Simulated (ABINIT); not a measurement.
# TlBr (Pm-3m): G0W0 with ABINIT, start to end, part 2 of 2

How does a plane-wave GW calculation on TlBr (Pm-3m) run from the first input to the gap?

ABINIT 10.8.3; PBE and many-body steps on it, plane waves. Known limits of the many-body steps: not at the basis limit; exchange with frozen shells missing; screening head approximate; coarse k mesh.

So far. Step 2 (Ground state): The gap is indirect, with the least direct gap 0.40 eV higher. Step 3 (Bands along the symmetry lines): The gap is 1.241 eV, as in the run before at this level.

### Step 4. Empty states on the mesh, 2×2×2 mesh, 88 bands

Level of this step: DFT, PBE with spin-orbit coupling, plane waves, norm-conserving pseudopotentials (ABINIT).

The sums over transitions need many empty states on a uniform mesh; this step solves for them.

File run.abi:

```
acell 3*1.0 Angstrom
rprim 
  3.980000000000 0.000000000000 0.000000000000
  0.000000000000 3.980000000000 0.000000000000
  0.000000000000 0.000000000000 3.980000000000
ntypat 2
znucl 81 35
natom 2
typat 1 2
xred 
  0.000000000000 0.000000000000 0.000000000000
  0.500000000000 0.500000000000 0.500000000000
pp_dirpath "pseudos"
pseudos "Tl.upf, Br.upf"
ecut 27
nspinor 2
ngkpt 2 2 2
nshiftk 1
shiftk 0 0 0
kptopt 1
chksymbreak 0
iscf -2
irdden 1
istwfk *1
nband 88
nbdbuf 8
tolwfr 1e-09
nstep 60
prtvol 0
indata_prefix "in"
outdata_prefix "out"
tmpdata_prefix "tmp"
```

On the command line:

```bash
$ OMP_NUM_THREADS=1 mpirun -n 4 abinit run.abi > log
```

Numbers of over 12 decimals in the logs are rounded to 6 here.

Output:

```text
.Version 10.8.3 of ABINIT. v10.8.2 released Aug 2026.

 Symmetries : space group Pm -3 m (#221); Bravais cP (primitive cubic)
[... echo of the input left out ...]
== DATASET  1 ==================================================================
-   mpi_nproc: 4, omp_nthreads: 1 (-1 if OMP is not activated)

--- !DatasetInfo
iteration_state: {dtset: 1, }
dimensions: {natom: 2, nkpt: 4, mband: 88, nsppol: 1, nspinor: 2, nspden: 1, mpw: 2897, }
cutoff_energies: {ecut:  27.0, pawecutdg:  -1.0, }
electrons: {nelect:   2.00000000E+01, charge:   0.00000000E+00, occopt:   1.00000000E+00, tsmear:   1.00000000E-02, }

 Real(R)+Recip(G) space primitive vectors, cartesian coordinates (Bohr,Bohr^-1):
 R(1)=  7.5211100  0.0000000  0.0000000  G(1)=  0.1329591  0.0000000  0.0000000
 R(2)=  0.0000000  7.5211100  0.0000000  G(2)=  0.0000000  0.1329591  0.0000000
 R(3)=  0.0000000  0.0000000  7.5211100  G(3)=  0.0000000  0.0000000  0.1329591
 Unit cell volume ucvol=  4.2544735E+02 bohr^3
 Angles (23,13,12)=  9.00000000E+01  9.00000000E+01  9.00000000E+01 degrees

 getcut: wavevector=  0.0000  0.0000  0.0000  ngfft=  36  36  36
         ecut(hartree)=     27.000   => boxcut(ratio)=   2.04632

--- Pseudopotential description ------------------------------------------------
- Tl Generated using ONCVPSP code by D. R. Hamann
- 81.00000  13.00000  180423                  znucl, zion, pspdat
12 -101130 2 -1 2130                          pspcod,pspxc,lmax,lloc,mmax
     nproj     2     4     3     0
     spin-orbit psp
        nprojso     4     3     0
  pspatm : epsatm=   37.36443477
         --- l  ekb(1:nproj) -->
             0    0.879069    6.241301
             1    3.743212    0.709844    0.060814    0.000186
             2   -2.679945   -0.584149   -0.000087
  spin-orbit 1   -1.010578    0.467182    0.118282   -0.002153
  spin-orbit 2    0.120479    0.033645   -0.000924
 pspatm: atomic psp has been read  and splines computed

- Br Generated using ONCVPSP code by D. R. Hamann
- 35.00000   7.00000  180423                  znucl, zion, pspdat
12 -101130 2 -1 1110                          pspcod,pspxc,lmax,lloc,mmax
     nproj     2     3     3     0
     spin-orbit psp
        nprojso     4     4     0
  pspatm : epsatm=   11.65225461
         --- l  ekb(1:nproj) -->
             0    0.878030    8.455347
             1    5.296960    0.884184    0.010490
             2    2.601663    0.386433    0.000588
  spin-orbit 1    0.408712   -0.253934    0.061012   -0.000372
  spin-orbit 2    0.108928   -0.011508    0.005488   -0.000068
 pspatm: atomic psp has been read  and splines computed

--------------------------------------------------------------------------------

================================================================================
 prteigrs : about to open file out_EIG
 Non-SCF case, kpt    1 (  0.00000  0.00000  0.00000), residuals and eigenvalues=
  2.80E-10  7.96E-10  1.58E-10  2.54E-10  4.43E-10  7.17E-10  1.68E-10  2.14E-10
  3.06E-10  4.07E-10  3.82E-10  5.39E-10  4.48E-10  6.61E-10  5.69E-10  8.93E-10
  1.31E-10  2.65E-10  3.94E-10  7.79E-10  2.76E-10  7.83E-10  2.23E-10  3.29E-10
[...]
-4.2442E-01 -4.2442E-01 -3.3361E-01 -3.3361E-01 -3.3361E-01 -3.3361E-01
 -2.5465E-01 -2.5465E-01 -2.5465E-01 -2.5465E-01 -2.5026E-01 -2.5026E-01
 -8.9257E-02 -8.9257E-02  1.8551E-02  1.8551E-02  3.8969E-02  3.8969E-02
[...]
1.2069E+00  1.2069E+00  1.3519E+00  1.3519E+00  1.3548E+00  1.3548E+00
  1.3784E+00  1.3784E+00  1.3784E+00  1.3784E+00  1.3844E+00  1.3844E+00
  1.3844E+00  1.3844E+00  1.3844E+00  1.3844E+00
 prteigrs : prtvol=0 or 1, do not print more k-points.

--- !ResultsGS
iteration_state: {dtset: 1, }
comment   : Summary of ground state results
lattice_vectors:
- [  7.5211100,   0.0000000,   0.0000000, ]
- [  0.0000000,   7.5211100,   0.0000000, ]
- [  0.0000000,   0.0000000,   7.5211100, ]
lattice_lengths: [   7.52111,    7.52111,    7.52111, ]
lattice_angles: [ 90.000,  90.000,  90.000, ] # degrees, (23, 13, 12)
lattice_volume:   4.2544735E+02
convergence: {deltae:  0.000E+00, res2:  0.000E+00, residm:  9.958E-10, diffor:  0.000E+00, }
etotal    :  -7.64541325E+01
entropy   :   0.00000000E+00
fermie    :   8.22433594E-02
cartesian_stress_tensor: null
pressure_GPa: null
xred      :
- [  0.0000E+00,   0.0000E+00,   0.0000E+00, Tl]
- [  5.0000E-01,   5.0000E-01,   5.0000E-01, Br]
cartesian_forces: null
force_length_stats: {min: null, max: null, mean: null, }

 Integrated electronic density in atomic spheres:
 ------------------------------------------------
 Atom  Sphere_radius  Integrated_density
    1        2.00000          9.43831480
    2        2.00000          4.24750182
================================================================================

 ----iterations are completed or convergence reached----

 Mean square residual over all n,k,spin=   50.395E-11; max=  99.580E-11
 reduced coordinates (array xred) for    2 atoms
       0.000000000000      0.000000000000      0.000000000000
       0.500000000000      0.500000000000      0.500000000000

 cartesian coordinates (angstrom) at end:
    1      0.000000     0.000000     0.000000
    2      1.990000     1.990000     1.990000
 length scales=  1.889726125908  1.889726125908  1.889726125908 bohr
              =  1.000000000000  1.000000000000  1.000000000000 angstroms
 prteigrs : about to open file out_EIG
 Eigenvalues (hartree) for nkpt=   4  k points:
 kpt#   1, nband= 88, wtk=  0.12500, kpt=  0.0000  0.0000  0.0000 (reduced coord)
[...]
1.20691    1.20691    1.35192    1.35192    1.35483    1.35483    1.37842    1.37842
   1.37842    1.37842    1.38436    1.38436    1.38436    1.38436    1.38436    1.38436
 prteigrs : prtvol=0 or 1, do not print more k-points.

== END DATASET(S) ==============================================================
================================================================================

 -outvars: echo values of variables after computation  --------
            nband          88
             nkpt           4
          spgroup         221
 [... the other variables as echoed above ...]

 Calculation completed.
```

It took 17 s on 4 MPI ranks of Arm Neoverse V2, shared host; peak memory 0.3 GiB.

This step gave:

```
gap                                                           : 1.241 eV
k of the valence top                                          : 0.5, 0, 0
k of the conduction bottom                                    : 0.5, 0.5, 0.5
least direct gap                                              : 1.644 eV
k points computed                                             : 4
lowest point of the top converged band, above the valence top : 30.65 eV
```

On this mesh the gap is 1.241 eV.

### Step 5. Screening, 2×2×2 mesh, 80 bands, screening to 98 eV

The RPA dielectric matrix is built and inverted for each q.

This step: RPA screening on PBE with spin-orbit coupling, plane waves, norm-conserving pseudopotentials.

run.abi: that of step 4 with these lines changed.

```diff
@@ -21,10 +21,11 @@
 chksymbreak 0
-iscf -2
-irdden 1
 istwfk *1
-nband 88
-nbdbuf 8
-tolwfr 1e-09
-nstep 60
-prtvol 0
+occopt 1
+irdwfk 1
+optdriver 3
+nband 80
+ecuteps 3.6
+inclvkb 0
+awtr 1
+symchi 1
 indata_prefix "in"
```

Output:

```text
.Version 10.8.3 of ABINIT. v10.8.2 released Aug 2026.

 Symmetries : space group Pm -3 m (#221); Bravais cP (primitive cubic)
[... echo of the input left out ...]
== DATASET  1 ==================================================================
-   mpi_nproc: 4, omp_nthreads: 1 (-1 if OMP is not activated)

--- !DatasetInfo
iteration_state: {dtset: 1, }
dimensions: {natom: 2, nkpt: 4, mband: 80, nsppol: 1, nspinor: 2, nspden: 1, mpw: 2897, }
cutoff_energies: {ecut:  27.0, pawecutdg:  -1.0, }
electrons: {nelect:   2.00000000E+01, charge:   0.00000000E+00, occopt:   1.00000000E+00, tsmear:   1.00000000E-02, }

 SCREENING: Calculation of the susceptibility and dielectric matrices

 Based on a program developped by R.W. Godby, V. Olevano, G. Onida, and L. Reining.
 Incorporated in ABINIT by V. Olevano, G.-M. Rignanese, and M. Torrent.
.Using double precision arithmetic ; gwpc =  8

[... cell and pseudopotentials left out ...]
--------------------------------------------------------------------------------

 ==== K-mesh for the wavefunctions ====
 Number of points in the irreducible wedge :     4
[... list of points left out ...]
 Together with 48 symmetry operations and time-reversal symmetry
 yields     8 points in the full Brillouin Zone.

 ==== Q-mesh for the screening function ====
 Number of points in the irreducible wedge :     4
[... list of points left out ...]
 Together with 48 symmetry operations and time-reversal symmetry
 yields     8 points in the full Brillouin Zone.

 setmesh: FFT mesh size selected  =    24x   24x   24
          total number of points  =        13824

 vcoul_init : cutoff-mode = AUXILIARY_FUNCTION
 q-points for optical limit:   1
     1)      0.000010    0.000020    0.000030

- screening: taking advantage of time-reversal symmetry
- Maximum band index for partially occupied states nbvw = 20
- Remaining bands to be divided among processors   nbcw = 60
- Number of bands treated by each node ~15

 Number of electrons calculated from density =   20.0000; Expected =   20.0000
 average of density, n =  0.047009
 r_s =    1.7189
 omega_plasma =   20.9145 [eV]

 calculating chi0 at frequencies [eV] :
  1    0.000000E+00    0.000000E+00
  2    0.000000E+00    2.091451E+01

--------------------------------------------------------------------------------
  q-point number  1        q = ( 0.000000, 0.000000, 0.000000) [r.l.u.]
--------------------------------------------------------------------------------
[... chi0 elements left out ...]
 For q-point:  0.000010 0.000020 0.000030
  dielectric constant =  16.0977
  dielectric constant without local fields =  17.6315

  Average fulfillment of the sum rule on Im[epsilon] for q-point    1 :     49.70  [%]
[... wings left out ...]
  q-point number  2        q = ( 0.500000, 0.000000, 0.000000) [r.l.u.]
--------------------------------------------------------------------------------
[... chi0 elements left out ...]
  Average fulfillment of the sum rule on Im[epsilon] for q-point    2 :     68.35  [%]

 [... 2 further q-points ...]
```

Wall time 5.5 s (4 MPI ranks); peak memory 0.56 GiB.

Numbers from this step:

```
ε∞ with local fields, on this mesh, along the program's q direction : 16.10
the same without local fields                                       : 17.63
plasma frequency                                                    : 20.91 eV
plane waves in the screening matrix                                 : 147
```

Local fields lower ε∞ by 9 %. On a Γ-centred mesh this coarse the value itself is usually too large, while a short band sum pulls it down.

### Step 6. Self-energy, 2×2×2 mesh, 80 bands, screening to 98 eV

The self-energy is evaluated for the states that the input lists, and the levels follow from it, in one-shot runs by the linearised quasiparticle equation.

This step: G0W0 on PBE with spin-orbit coupling, plane waves, norm-conserving pseudopotentials.

run.abi: that of step 5 with these lines changed.

```diff
@@ -24,8 +24,19 @@
 irdwfk 1
-optdriver 3
+optdriver 4
 nband 80
+gwcalctyp 0
+ecutsigx 27
+symsigma 0
+nkptgw 3
+kptgw 
+  0.5000000000 0.0000000000 0.0000000000
+  0.5000000000 0.5000000000 0.5000000000
+  0.0000000000 0.0000000000 0.0000000000
+bdgw 
+  17 24
+  17 26
+  17 26
 ecuteps 3.6
-inclvkb 0
-awtr 1
-symchi 1
+irdscr 1
+ppmodel 1
 indata_prefix "in"
```

Output:

```text
.Version 10.8.3 of ABINIT. v10.8.2 released Aug 2026.

 Symmetries : space group Pm -3 m (#221); Bravais cP (primitive cubic)
[... echo of the input left out ...]
== DATASET  1 ==================================================================
-   mpi_nproc: 4, omp_nthreads: 1 (-1 if OMP is not activated)

--- !DatasetInfo
iteration_state: {dtset: 1, }
dimensions: {natom: 2, nkpt: 4, mband: 80, nsppol: 1, nspinor: 2, nspden: 1, mpw: 2897, }
cutoff_energies: {ecut:  27.0, pawecutdg:  -1.0, }
electrons: {nelect:   2.00000000E+01, charge:   0.00000000E+00, occopt:   1.00000000E+00, tsmear:   1.00000000E-02, }

 SIGMA: Calculation of the GW corrections

 Based on a program developped by R.W. Godby, V. Olevano, G. Onida, and L. Reining.
 Incorporated in ABINIT by V. Olevano, G.-M. Rignanese, and M. Torrent.
.Using double precision arithmetic ; gwpc =  8

[... cell and pseudopotentials left out ...]
--------------------------------------------------------------------------------

 ==== K-mesh for the wavefunctions ====
 Number of points in the irreducible wedge :     4
[... list of points left out ...]
 Together with 48 symmetry operations and time-reversal symmetry
 yields     8 points in the full Brillouin Zone.

 ==== Q-mesh for screening function ====
 Number of points in the irreducible wedge :     4
[... list of points left out ...]
 Together with 48 symmetry operations and time-reversal symmetry
 yields     8 points in the full Brillouin Zone.

 vcoul_init : cutoff-mode = AUXILIARY_FUNCTION
 q-points for optical limit:   1
     1)      0.000010    0.000020    0.000030
 setmesh: FFT mesh size selected  =    36x   36x   36
          total number of points  =        46656

 Number of electrons calculated from density =   20.0000; Expected =   20.0000
 average of density, n =  0.047009
 r_s =    1.7189
 omega_plasma =   20.9145 [eV]

 === KS Band Gaps ===
  >>>> For spin  1
   Minimum direct gap =   1.6437 [eV], located at k-point      :   0.5000  0.0000  0.0000
   Fundamental gap    =   1.2410 [eV], Top of valence bands at :   0.5000  0.0000  0.0000
                                       Bottom of conduction at :   0.5000  0.5000  0.5000
 SIGMA fundamental parameters:
 PLASMON POLE MODEL  1
 number of plane-waves for SigmaX                 2897
 number of plane-waves for SigmaC and W            147
 number of plane-waves for wavefunctions          2897
 number of bands                                    80
 number of independent spin polarizations            1
 number of spinorial components                      2
 number of k-points in IBZ                           4
 number of q-points in IBZ                           4
 number of symmetry operations                      48
 number of k-points in BZ                            8
 number of q-points in BZ                            8
 number of frequencies for dSigma/dE                 9
 frequency step for dSigma/dE [eV]                0.25
 number of omega for Sigma on real axis              0
 max omega for Sigma on real axis  [eV]           0.00
 zcut for avoiding poles [eV]                     0.10

 EPSILON^-1 parameters (SCR file):
 dimension of the eps^-1 matrix on file            147
 dimension of the eps^-1 matrix used               147
 number of plane-waves for wavefunctions          2897
 number of bands                                    80
 number of q-points in IBZ                           4
 number of frequencies                               2
 number of real frequencies                          1
 number of imag frequencies                          1

 matrix elements of self-energy operator (all in [eV])

 Perturbative Calculation

--- !SelfEnergy_ee
iteration_state: {dtset: 1, }
kpoint     : [   0.500,    0.000,    0.000, ]
spin       : 1
KS_gap     :    1.644
QP_gap     :    2.084
Delta_QP_KS:    0.440
data: !SigmaeeData |
     Band     E0 <VxcDFT>   SigX SigC(E0)      Z dSigC/dE  Sig(E)    E-E0       E
       17   1.560 -13.074 -16.546   3.404   0.772  -0.296 -13.127  -0.053   1.507
       18   1.560 -13.074 -16.546   3.406   0.772  -0.296 -13.125  -0.051   1.509
       19   2.238 -13.341 -15.847   2.399   0.783  -0.278 -13.425  -0.084   2.154
       20   2.238 -13.341 -15.847   2.398   0.783  -0.278 -13.426  -0.085   2.153
       21   3.882  -8.765  -5.441  -2.883   0.805  -0.243  -8.410   0.355   4.237
       22   3.882  -8.765  -5.441  -2.883   0.805  -0.243  -8.410   0.355   4.237
       23   7.377  -9.627  -5.863  -3.021   0.802  -0.248  -9.031   0.595   7.972
       24   7.377  -9.627  -5.863  -3.021   0.802  -0.248  -9.031   0.595   7.972

--- !SelfEnergy_ee
iteration_state: {dtset: 1, }
kpoint     : [   0.500,    0.500,    0.500, ]
spin       : 1
KS_gap     :    3.085
QP_gap     :    3.626
Delta_QP_KS:    0.541
data: !SigmaeeData |
     Band     E0 <VxcDFT>   SigX SigC(E0)      Z dSigC/dE  Sig(E)    E-E0       E
       17   0.394 -12.232 -15.752   3.322   0.770  -0.299 -12.385  -0.153   0.241
       18   0.394 -12.232 -15.739   3.313   0.770  -0.298 -12.381  -0.149   0.245
[...]
--- !SelfEnergy_ee
iteration_state: {dtset: 1, }
kpoint     : [   0.000,    0.000,    0.000, ]
spin       : 1
KS_gap     :    6.809
QP_gap     :    7.851
Delta_QP_KS:    1.042
data: !SigmaeeData |
     Band     E0 <VxcDFT>   SigX SigC(E0)      Z dSigC/dE  Sig(E)    E-E0       E
[...]
22   7.870 -11.240  -7.220  -2.936   0.792  -0.263 -10.381   0.859   8.729
       23   9.227  -7.994  -3.341  -3.868   0.803  -0.245  -7.364   0.630   9.857
       24   9.227  -7.994  -3.341  -3.868   0.803  -0.245  -7.363   0.630   9.857
       25   9.227  -7.994  -3.341  -3.868   0.803  -0.245  -7.363   0.631   9.857
       26   9.227  -7.994  -3.341  -3.867   0.803  -0.245  -7.363   0.631   9.857

== END DATASET(S) ==============================================================
================================================================================

 -outvars: echo values of variables after computation  --------
           etotal      0.0000000000E+00
            nband          80
             nkpt           4
          spgroup         221
 [... the other variables as echoed above ...]

 Calculation completed.
```

It took 13 s on 4 MPI ranks; peak memory 0.67 GiB; 52 s of CPU time.

Numbers from this step:

```yaml
g0w0_gap_on_the_points_computed: 1.700 eV
starting_gap_on_the_mesh: 1.241 eV
k_of_the_valence_top: 0.5, 0, 0
k_of_the_conduction_bottom: 0.5, 0.5, 0.5
z_at_the_valence_top: 0.783
z_at_the_conduction_bottom: 0.805
least_direct_g0w0_gap_on_the_computed_points: 2.083 eV
```

The gap on the mesh goes from 1.24 eV to 1.70 eV, a correction of +0.46 eV.

Limits: finite bands, cutoff and mesh; exchange with frozen shells missing; screening head approximate; coarse k mesh. v1 is the top filled band, c1 the lowest empty one. The levels before and after the correction (eV, zero at the valence-band top of each column):

```csv
,conduction bottom,valence top
Kohn-Sham,1.24,0.00
G0W0,1.70,0.00
```

```csv
,level,energy (eV)
Kohn-Sham,(0.5 0 0) v3,-0.678
Kohn-Sham,(0.5 0 0) v2-v1,0.000
Kohn-Sham,(0.5 0 0) c1-c2,1.644
Kohn-Sham,(0.5 0 0) c3,5.139
Kohn-Sham,(0.5 0.5 0.5) v3-v2,-1.844
Kohn-Sham,(0.5 0.5 0.5) v1,-1.844
Kohn-Sham,(0.5 0.5 0.5) c1-c2,1.241
Kohn-Sham,(0.5 0.5 0.5) c3,2.432
G0W0,(0.5 0 0) v3,-0.645
G0W0,(0.5 0 0) v2-v1,0.000
G0W0,(0.5 0 0) c1-c2,2.083
G0W0,(0.5 0 0) c3,5.818
G0W0,(0.5 0.5 0.5) v3-v2,-1.909
G0W0,(0.5 0.5 0.5) v1,-1.927
G0W0,(0.5 0.5 0.5) c1-c2,1.700
G0W0,(0.5 0.5 0.5) c3,2.732
```

### Step 7. Where the time went

Times are wall times on 4 MPI ranks of Arm Neoverse V2, shared host, good to a factor of about two.

```csv
step,time,share,memory (GiB)
ground state,22 s,25 %,0.3
bands along the symmetry lines,27 s,32 %,0.33
empty states on the mesh,17 s,21 %,0.3
screening,5.5 s,6 %,0.56
self-energy,13 s,16 %,0.67
```

### Step 8. Summary of results

```json
{
  "PBE gap": "1.24 eV, indirect",
  "G0W0 gap on the mesh": "1.70 eV",
  "GW settings": "2×2×2 mesh, 80 bands, screening to 98 eV, Godby-Needs plasmon pole",
  "known limits": "not at the basis limit; exchange with frozen shells missing; screening head approximate; coarse k mesh"
}
```

In words: G0W0 moves the gap on the mesh from 1.24 eV to 1.70 eV (+0.46 eV), with Z of 0.78 and 0.81 at the edges. Local fields lower the RPA ε∞ on this mesh from 17.63 to 16.10; a Γ-centred mesh this coarse tends to raise both, most where the direct gap is narrow, while a short band sum lowers them. Only 3 of the mesh's irreducible points were corrected, so a valley elsewhere could overtake. Bands and cutoff are finite, so the gap is not at the basis limit. The miss can reach some tenths of an eV and take either sign; the mesh is an error of its own. In the G0W0 run levels were corrected at 3 k points alone, so a gap called «on the mesh» is the least over those, and an edge elsewhere would be missed. The 2×2×2 mesh is coarse for this cell, which bears on the long-range parts of exchange and screening. The norm-conserving file of at least one element keeps a d shell over frozen s and p shells of the same row. Exchange with those shells is missing from the self-energy, an error of 0.3 to 0.9 eV in cases checked, whose sign depends on which edge lies on those atoms. The long-wavelength limit of the screening leaves out the non-local commutator, which shifts ε∞.

[Paths, hosts, dates, memory and timing lines, banners, echoed tables and standing remarks are left out of the program output.]

[Logs are printed without paths, hosts, clocks, repeated set-up lines and the standing remarks that a program may print on its own settings, such as how far it seeks lower states.]

[Runs of the session that timed out or met a known fault of the program may be left out.]

[Hosts, paths, dates, database ids (printed as entryN), source tags and the programs' standing remarks are cut or masked in the printed files.]

[G0W0 gaps are taken among the corrected bands and points alone; a level outside them can change the order at an edge.]

[Where the unnamed code stands beside ABINIT at settings called matched, ABINIT's density can come from a denser mesh and the files from another edition; pairs whose starting gaps differed by over 0.03 eV were left out, so agreement reads better than it is.]
